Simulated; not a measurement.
# Phonons of ZrPbO3 (Pm-3m) against volume

Does ZrPbO3 (Pm-3m) expand much on heating, by its phonons?

Main program and level: unnamed code; DFT PBEsol, scalar-relativistic, plane waves, PAW; PAW set soft_1.

**1. Starting point**

The structure is cubic, space group Pm-3m (No. 221). Conventional cell: a = 4.141 Å, b = 4.141 Å, c = 4.141 Å, α = 90.00°, β = 90.00°, γ = 90.00°. Zr has 6 O at 2.07 Å nearest. Nearest to Pb lie 12 O at 2.93 Å. Nearest to O lie 2 Zr at 2.07 Å. Farther neighbours and most contacts between anions are not listed.

Structure file:

```cif
data_structure
_symmetry_space_group_name_H-M 'P 1'
_symmetry_Int_Tables_number 1
_cell_length_a 4.1412
_cell_length_b 4.1412
_cell_length_c 4.1412
_cell_angle_alpha 90.000
_cell_angle_beta 90.000
_cell_angle_gamma 90.000
_cell_volume 71.02
loop_
_atom_site_label
_atom_site_type_symbol
_atom_site_fract_x
_atom_site_fract_y
_atom_site_fract_z
_atom_site_occupancy
Zr1 Zr 0.00000 0.00000 0.00000 1
Pb2 Pb 0.50000 0.50000 0.50000 1
O3 O 0.50000 0.00000 0.00000 1
O4 O 0.00000 0.00000 0.50000 1
O5 O 0.00000 0.50000 0.00000 1
```

**2. Response at finite wavevector**

The cell comes from relaxations at this level that are not shown. Stability and thermal properties need the whole zone. Linear response on a 2×2×2 q mesh gives force constants as far as a supercell of that size would, and the tensors from the zone-centre run are typed in so that the long-range dipole term is interpolated apart.

File input.yaml:

```yaml
crystal:
  lattice:
    - [4.1411716751, 0.0, 0.0]
    - [0.0, 4.1411716751, 0.0]
    - [0.0, 0.0, 4.1411716751]
  atoms:
    - { symbol: Zr, position: [0.0, 0.0, 0.0] }
    - { symbol: Pb, position: [0.5, 0.5, 0.5] }
    - { symbol: O, position: [0.5, 0.0, 0.0] }
    - { symbol: O, position: [0.0, 0.0, 0.5] }
    - { symbol: O, position: [0.0, 0.5, 0.0] }
kpoints:
  mp_grid: { grid: [12, 12, 12] }
hamiltonian:
  xc: pbesol
  pseudopotentials: { kind: paw, paw: { folder: soft_1 }, xc_functional: pbe }
scf:
  occupations: { method: fixed }
output:
  eigenvalues: true
phonons:
  method: dfpt
  qmesh: [2, 2, 2]
  temperatures: { t_max: 1000, t_step: 50 }
  qpath:
    path:
      - [[0.0, 0.0, 0.0], [0.0, 0.5, 0.0], [0.5, 0.5, 0.0], [0.0, 0.0, 0.0], [0.5, 0.5, 0.5], [0.0, 0.5, 0.0]]
      - [[0.5, 0.5, 0.5], [0.5, 0.5, 0.0]]
    npoints: 10
  non_analytic_term:
    high_frequency_dielectric_tensor: [[6.951, 0.0, 0.0], [0.0, 6.951, 0.0], [0.0, 0.0, 6.951]]
    born_effective_charges:
      - { species: Zr, tensor: [[5.9281, 0.0, 0.0], [0.0, 5.9281, 0.0], [0.0, 0.0, 5.9281]] }
      - { species: Pb, tensor: [[3.9135, 0.0, 0.0], [0.0, 3.9135, 0.0], [0.0, 0.0, 3.9135]] }
      - { species: O, tensor: [[-4.9007, 0.0, 0.0], [0.0, -2.4705, 0.0], [0.0, 0.0, -2.4705]] }
      - { species: O, tensor: [[-2.4705, 0.0, 0.0], [0.0, -2.4705, 0.0], [0.0, 0.0, -4.9007]] }
      - { species: O, tensor: [[-2.4705, 0.0, 0.0], [0.0, -4.9007, 0.0], [0.0, 0.0, -2.4705]] }
    source: "zone-centre run at this cell"
```

Started as:

```
dft run input.yaml --threads 4 --pin off --max-ram 10240MiB --backend cpu --events-out ev --progress --plain --runs-dir out
```

Numbers of over 12 decimals in the logs are rounded to 6 here.

What it wrote:

```text
Engine: dft, x86_64-unknown-linux-gnu
Pseudopotentials: kind: paw
Pseudopotential: Zr, paw, valence charge 12, recommended cutoff 420 eV (normal), soft_1/Zr.paw
Pseudopotential: Pb, paw, valence charge 14, recommended cutoff 420 eV (normal), soft_1/Pb.paw
Pseudopotential: O, paw, valence charge 6, recommended cutoff 420 eV (normal), soft_1/O.paw
Functional definition: PBEsol
  exchange = pbesol_x
  correlation = pbesol_c
Crystal: 5 atoms, lattice volume = 71.018 Å³
Basis set: ecut = 420 eV, 1357 PW (Γ), exchange–correlation on 60×60×60 points (8 copies of the dense FFT grid, shifted against one another)
Bands: 27, of which v1, the nominal top of the filled ones, is band 22 counted from 1 (21 counted from 0)
Symmetry: 48 space group operations
k-points: 84 of 1728
Non-local potential: Zr, projectors of the file, l = 0: 3, l = 1: 2, l = 2: 2, l = 3: 1
Non-local potential: Pb, projectors of the file, l = 0: 2, l = 1: 2, l = 2: 2, l = 3: 1
Non-local potential: O, projectors of the file, l = 0: 2, l = 1: 2, l = 2: 1
PAW form: soft (Blöchl's): semilocal exchange-correlation on the pseudo side does not see the compensation charge
PAW frozen core: Zr, regenerated for the run's functional, and the local potential with it (the file was generated under x = pbe(κ = 0.804, μ = 0.219515), c = pbe(β = 0.066725))
PAW frozen core: Pb, regenerated for the run's functional, and the local potential with it (the file was generated under x = pbe(κ = 0.804, μ = 0.219515), c = pbe(β = 0.066725))
PAW frozen core: O, regenerated for the run's functional, and the local potential with it (the file was generated under x = pbe(κ = 0.804, μ = 0.219515), c = pbe(β = 0.066725))
PAW one-centre angular grid: Zr, 590 points (default); XC on 64 Gauss nodes
PAW one-centre angular grid: Pb, 590 points (default); XC on 64 Gauss nodes
PAW one-centre angular grid: O, 110 points (default); XC on 64 Gauss nodes
Initial density: superposition of atomic densities (chi_scale 0.1, normalization cell, long waves kept (reshape's long-wave potential 0.00 eV rms))
Initial wavefunctions: pseudopotential atomic-orbital guess
Functional: x = pbesol(κ = 0.804, μ = 0.123457), c = pbesol(β = 0.046)
SCF iter   1: F=—  HF=-17574.414844 eV  |F-HF|=—  |Δ(HF+E_count)|=         —  Δρ=5.49e-2  dr2=3.89e0  ethr=3.10e-3  ⟨swp⟩=4.5  Hψ=8843  notcnv=0  defer=203
preconditioner: auto → Resta (q_TF=auto, 2.519 Å⁻¹)  ε∞=4.4  [insulator: Δε(μ)=2.444 eV  Ē_g=15.576 eV  n_scr=18 (ndim 8)  ℏωp=28.6 eV  f_vac=0.000  ε∞_Penn≈4.4]
SCF iter   2: F=—  HF=-17573.480644 eV  |F-HF|=—  |Δ(HF+E_count)|=   9.34e-1  Δρ=3.20e-2  dr2=1.16e0  ethr=3.10e-3  ⟨swp⟩=3.0  Hψ=4370  notcnv=0  defer=177
SCF iter   3: F=—  HF=-17573.110911 eV  |F-HF|=—  |Δ(HF+E_count)|=   3.70e-1  Δρ=1.49e-2  dr2=1.75e-1  ethr=2.64e-3  ⟨swp⟩=3.1  Hψ=4318  notcnv=0  defer=201
SCF iter   4: F=—  HF=-17573.072244 eV  |F-HF|=—  |Δ(HF+E_count)|=   3.87e-2  Δρ=4.63e-3  dr2=9.03e-3  ethr=3.98e-4  ⟨swp⟩=2.8  Hψ=3848  notcnv=0  defer=238
SCF iter   5: F=—  HF=-17573.071594 eV  |F-HF|=—  |Δ(HF+E_count)|=   6.50e-4  Δρ=7.38e-4  dr2=4.02e-4  ethr=2.05e-5  ⟨swp⟩=2.0  Hψ=3461  notcnv=0  defer=242
SCF iter   6: F=—  HF=-17573.071724 eV  |F-HF|=—  |Δ(HF+E_count)|=   1.30e-4  Δρ=1.70e-4  dr2=2.00e-5  ethr=9.13e-7  ⟨swp⟩=3.3  Hψ=4265  notcnv=0  defer=241
SCF iter   7: F=—  HF=-17573.071724 eV  |F-HF|=—  |Δ(HF+E_count)|=   5.31e-7  Δρ=4.23e-5  dr2=1.39e-6  ethr=4.55e-8  ⟨swp⟩=2.1  Hψ=3192  notcnv=0  defer=198
SCF iter   8: F=—  HF=-17573.071725 eV  |F-HF|=—  |Δ(HF+E_count)|=   5.58e-7  Δρ=5.54e-6  dr2=2.37e-8  ethr=3.16e-9  ⟨swp⟩=2.0  Hψ=2985  notcnv=0  defer=95
SCF iter   9: F=—  HF=-17573.071725 eV  |F-HF|=—  |Δ(HF+E_count)|=   1.40e-8  Δρ=1.33e-6  dr2=1.30e-9  ethr=5.40e-11  ⟨swp⟩=2.0  Hψ=3454  notcnv=0  defer=95
SCF iter  10: F=—  HF=-17573.071725 eV  |F-HF|=—  |Δ(HF+E_count)|=  4.62e-10  Δρ=1.49e-7  dr2=1.23e-11  ethr=2.95e-12  ⟨swp⟩=2.0  Hψ=3271  notcnv=0  defer=95
SCF iter  11: F=-17573.071725 eV  HF=-17573.071725 eV  |F-HF|=3.64e-12  |Δ(HF+E_count)|=  3.64e-12  Δρ=2.19e-8  dr2=2.04e-13  ethr=1.00e-12  ⟨swp⟩=11.3  Hψ=12683  notcnv=0
SCF 1 converged in 11 iterations: F = -17573.071725 eV  dr2 = 2.04e-13
  greatest PAW one-centre occupation: 0.997 electrons in one spin orbital (limit 2), on the Zr atom at site 0 (counted from 0), in its partial waves of l = 0
NSCF: frozen V_eff on 84 k-points
NSCF: frozen V_eff on 343 k-points
DFPT response loops at q = (0, 0, 0) (fractional): preconditioner auto → none (the input reference at scf.mixing.eps_inf says where Resta's filter doesn't serve); β = 0.50; Broyden in place of MSR1
NSCF: frozen V_eff on 686 k-points
DFPT response loops at q = (0, 0, -0.5) (fractional): preconditioner auto → Resta (q_TF=auto, 2.519 Å⁻¹)  ε∞=5.1 (no band partly filled); β = 1.00, the filter's whole step (`scf.mixing.beta` (0.50) is not read by the response loops at its default; to damp them type it under 1.00, their step now; it binds the ground state too); Broyden in place of MSR1
NSCF: frozen V_eff on 686 k-points
DFPT response loops at q = (0, -0.5, -0.5) (fractional): mixed as the last ones told, above
NSCF: frozen V_eff on 686 k-points
DFPT response loops at q = (-0.5, -0.5, -0.5) (fractional): mixed as the last ones told, above
SCF converged after 11 iterations
Free energy (F): -17573.071725 eV
Harris-Foulkes:  -17573.071725 eV  (|F-HF|=3.64e-12)
Internal energy: -17573.071725 eV  (E = F + TS)
E sigma→0 (E₀):  -17573.071725 eV
Fermi energy:    9.664449 eV
--- Per-component energies (eV) ---
  E_band       = -118.135899
  E_kinetic    = 1111.892363
  E_local      = -2420.942356  (includes V_loc(G=0)·N_el)
  E_nonlocal   = 538.296084
  E_hartree    = 867.577636
  E_xc         = -572.603390
  E_vxc        = -595.719683  (∫ρ·V_xc dr)
  E_paw        = -13617.971639  (= ΣΔE_a)
  E_vpaw       = -486.819897  (= ΣTr[D̂ρ^β])
  E_aug_tail   = 0.002322  (compensation charges beyond the density's cutoff)
  E_ewald      = -3479.656500
  E_core_change = 0.333755  (= ΣΔE_core)
  E_smearing   = -0.000000  (= −TS)
  E_closure    = 0.000000  (closes the sum)
  Σ components = -17573.071725   (vs F -17573.071725, Δ=0.00e0)
--- Band table (eV; the first three rows and the last of 84) ---
  k-point 0: bands = [... 18 lower, 8.6310, 9.2824, 9.2824, 9.2824, 13.3653, 13.3653, 13.3653, 16.1530, ... 1 higher]
  k-point 1: bands = [... 18 lower, 8.6135, 9.0758, 9.2666, 9.2666, 13.3683, 13.5108, 13.5108, 15.7170, ... 1 higher]
  k-point 2: bands = [... 18 lower, 8.5662, 8.6737, 9.2409, 9.2409, 13.3765, 13.8863, 13.8863, 14.8371, ... 1 higher]
  k-point 83: bands = [... 18 lower, 6.1206, 9.6389, 9.6389, 9.6389, 15.3543, 15.3543, 15.3543, 16.9514, ... 1 higher]
--- Phonons (Γ-DFPT): 4 representative perturbations + reference (Σ response iterations 13) ---
  ASR residual: 6.259e-5 → 0.000e0 eV/Å²; symmetrization residual: 2.678e-6 eV/Å²
  ASR residual per site (eV/Å²): 6.26e-5 3.39e-6 1.73e-5 1.73e-5 1.73e-5
  Γ frequencies (cm⁻¹): -134.27 -134.27 -134.27 0.00 0.00 0.00 70.44 70.44 70.44 153.95 153.95 153.95 548.86 548.86 548.86
--- Phonons (arbitrary-q DFPT): 4 irreducible q on the 2×2×2 mesh ---
  q = [0.0000, 0.0000, 0.0000] (star 1, of the zone-centre solve; hermiticity 3.43e-7, symmetrization 6.55e-13): -134.27 -134.27 -134.27 -0.00 0.00 0.00 70.44 70.44 70.44 153.95 153.95 153.95 548.86 548.86 548.86
  q = [0.0000, 0.0000, -0.5000] (star 3, 9 solved perturbations in 2646 linear systems a pass and spin channel, the states on 343 of 1728 k-point pairs; hermiticity 1.20e-7, symmetrization 1.00e-13): -54.79 -54.79 53.57 53.57 90.46 129.57 139.43 139.43 194.84 194.84 206.16 379.12 543.62 543.62 748.29
  q = [0.0000, -0.5000, -0.5000] (star 3, 9 solved perturbations in 2646 linear systems a pass and spin channel, the states on 343 of 1728 k-point pairs; hermiticity 1.57e-7, symmetrization 1.38e-13): -176.79 -89.61 -89.61 -15.84 117.08 142.43 142.43 212.01 212.01 308.38 308.38 352.23 537.11 601.76 803.51
  q = [-0.5000, -0.5000, -0.5000] (star 1, 4 solved perturbations in 931 linear systems a pass and spin channel, the states on 343 of 1728 k-point pairs; hermiticity 1.86e-7, symmetrization 3.16e-13): -182.41 -182.41 -182.41 -52.06 -52.06 -52.06 294.96 294.96 294.96 297.36 297.36 297.36 591.63 591.63 833.95
  sum rule: each row above includes the acoustic sum rule's correction from the zone centre's row sums; it moved no ω² by more than (0.54 cm⁻¹)²
  mesh force constants: q→R imaginary residual 1.23e-17; ASR residual 6.259e-5 → 0.000e0 eV/Å²; symmetrization residual 1.243e-14 eV/Å²
  interpolated dispersion: 63 rows × 15 modes
  density of states and harmonic sums: on the 16×16×16 q-mesh, interpolated from the force constants of a 2×2×2 supercell (with the dipole–dipole term of supplied tensors)
  largest difference from the sums on the solved wave vectors: F 1.68e-2 eV, S 2.55e-5 and C_V 6.26e-6 eV/K
  zero-point energy: 0.215758 eV/cell   skipped modes (ω ≤ 0): 616, of them read as no rigid motion or as one in doubt: 613 (3.728e0 modes/cell left out, lowest -182.41 cm⁻¹)   left out of the sums: 2.49e-1 of the cell's modes: C_V's classical limit lies that fraction below 3 k_B per atom; for a crystal, a wire or a layer, F and S can be off by more, and a phonons.interpolated_qmesh denser along its periods is the remedy for the sampling
```

It took 5.5 min on 4 threads of Intel Xeon Platinum 8259CL at 2.50GHz (Skylake/Cascade Lake), shared host; peak memory 1.8 GiB; 21 min of CPU time.

The column dr2 measures how far the density is from self-consistency, as an energy; F and HF (Harris–Foulkes) agree once it is small.

This step gave:

```
gap on the k-mesh                                       : 2.340 eV
volume per atom                                         : 14.20 Å³
sum-rule residual before enforcement                    : 6.26e-5 eV/Å²
lowest frequency on the path                            : -182.4 cm⁻¹
point group                                             : m-3m
highest frequency on the path or at a solved wavevector : 834 cm⁻¹
highest optical mode at the zone centre (no LO-TO term) : 548.9 cm⁻¹
lowest optical zone-centre mode                         : -134.3 cm⁻¹
lowest mode on the q mesh (acoustic modes at Γ apart)   : -182.4 cm⁻¹
```

Frequencies (cm⁻¹) solved at each irreducible wavevector; negative means imaginary. Frequencies by wavevector, by row:

```csv
q in reciprocal lattice units,star,mode 1,mode 2,mode 3,mode 4,mode 13,mode 14,mode 15
0 0 0,1,-134.3,-134.3,-134.3,0,548.9,548.9,548.9
0 0 -0.5,3,-54.8,-54.8,53.6,53.6,543.6,543.6,748.3
0 -0.5 -0.5,3,-176.8,-89.6,-89.6,-15.8,537.1,601.8,803.5
-0.5 -0.5 -0.5,1,-182.4,-182.4,-182.4,-52.1,591.6,591.6,834
```

Symmetry leaves 4 wavevectors to solve. The lowest mode among them, the acoustic zeros apart, lies at q = (-0.5, -0.5, -0.5) and is imaginary, 182.4i cm⁻¹, so the energy falls along it.

**3. Relaxing at another volume, volume ratio 0.97**

The volume is scaled by 0.97 and held; symmetry leaves nothing to relax, so this is a single point. The modes can then be followed against volume.

input.yaml, the sections that differ from step 2:

```yaml
crystal:
  lattice:
    - [4.0993387981, 0.0, 0.0]
    - [0.0, 4.0993387981, 0.0]
    - [0.0, 0.0, 4.0993387981]
  atoms:
    - { symbol: Zr, position: [0.0, 0.0, 0.0] }
    - { symbol: Pb, position: [0.5, 0.5, 0.5] }
    - { symbol: O, position: [0.5, 0.0, 0.0] }
    - { symbol: O, position: [0.0, 0.0, 0.5] }
    - { symbol: O, position: [0.0, 0.5, 0.0] }
output:
  forces: true
  stress: true
  eigenvalues: true
# kpoints, hamiltonian, scf: as in step 2
# phonons: removed
```

What it wrote:

```text
[...]
Crystal: 5 atoms, lattice volume = 68.888 Å³
Basis set: ecut = 420 eV, 1357 PW (Γ), exchange–correlation on 60×60×60 points (8 copies of the dense FFT grid, shifted against one another)
Bands: 27, of which v1, the nominal top of the filled ones, is band 22 counted from 1 (21 counted from 0)
Symmetry: 48 space group operations
[...]
k-points: 84 of 1728
[...]
--- Band table (eV; the first three rows and the last of 84) ---
  k-point 0: bands = [... 18 lower, 9.0099, 9.7703, 9.7703, 9.7703, 13.8853, 13.8853, 13.8853, 16.8195]
  k-point 1: bands = [... 18 lower, 8.9922, 9.5500, 9.7551, 9.7551, 13.8881, 14.0375, 14.0375, 16.3646]
  k-point 2: bands = [... 18 lower, 8.9447, 9.1128, 9.7290, 9.7290, 13.8960, 14.4308, 14.4308, 15.4556]
  k-point 83: bands = [... 18 lower, 6.5456, 10.0649, 10.0649, 10.0649, 15.9790, 15.9790, 15.9790, 17.6524]
[key lines of the parts left out:]
SCF converged after 8 iterations
Free energy (F): -17573.036067 eV
Fermi energy:    10.155189 eV
P = ⅓ Tr σ = 5.5100 GPa (55.100 kbar)
```

Run time: 2.4 s. Hardware: 4 threads; peak memory 0.51 GiB.

This step gave:

```yaml
pressure: 5.510 GPa
gap_on_the_k_mesh: 2.371 eV
volume_per_atom: 13.78 Å³
direct_gap_on_mesh: 2.371 eV
```

At this level the gap is 2.37 eV on the k-mesh of the self-consistent run, which can miss the band edges.

[end of part 1 of 2]

[Logs are printed without paths, hosts, clocks, repeated set-up lines and the standing remarks that a program may print on its own settings, such as how far it seeks lower states.]

[Hosts, paths, dates, database ids (printed as entryN), source tags and the programs' standing remarks are cut or masked in the printed files.]
